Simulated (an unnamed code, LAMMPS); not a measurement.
## Glassy 65SiO2-8Al2O3-28SrO (mol %) (115 atoms): a reference run and its variants

Density of this cell: 3.10 g/cm³. The cell holds 115 atoms: 26 Si, 6 Al, 11 Sr and 72 O. Cell: a = 11.727 Å, b = 11.727 Å, c = 11.727 Å, α = 90.0°, β = 90.0°, γ = 90.0°. 115 atoms (26 Si, 6 Al, 11 Sr, 72 O) placed at random at 2.97 g/cm³, melted at 4000 K for 10 ps at fixed volume with the Morse and Coulomb pair potential with partial charges (Pedone, Malavasi, Menziani, Cormack and Segre, J. Phys. Chem. B 110, 11780 (2006)). Quenched from 4000 K to 300 K at 20 K/ps and fixed volume, held 10 ps at zero pressure.

Geometry: as built.

Reference run: Kohn-Sham DFT, PBE, PAW (set soft_2), plane waves (unnamed code), cutoff 420 eV, Γ point, fixed occupations.

| Property | Result |
| --- | --- |
| r.m.s. force component | 1.356 eV/Å |
| pressure | 6.217 GPa |
| gap (highest filled to lowest empty level) | 3.368 eV |
| SCF cycles | 10 |
| time | 42 s on 4 threads of Arm Neoverse V1, shared host |

Variants, in no order:
A. functional BLYP
B. k-mesh 2×2×2
C. r2SCAN+rVV10 (500 eV)

**Question.** Rank the variants by how far their forces lie from the reference's, least first.

B, A, C.

```tsv
variant	Δ force, r.m.s. (meV/Å)	share of r.m.s. force (%)
B. k-mesh 2×2×2	1.79	0.132
A. functional BLYP	32.5	2.40
C. r2SCAN+rVV10 (500 eV)	129	9.50
```

[Logs are printed without paths, hosts, clocks, repeated set-up lines and the standing remarks that a program may print on its own settings, such as how far it seeks lower states.]

[Hosts, paths, dates, database ids (printed as entryN), source tags and the programs' standing remarks are cut or masked in the printed files.]
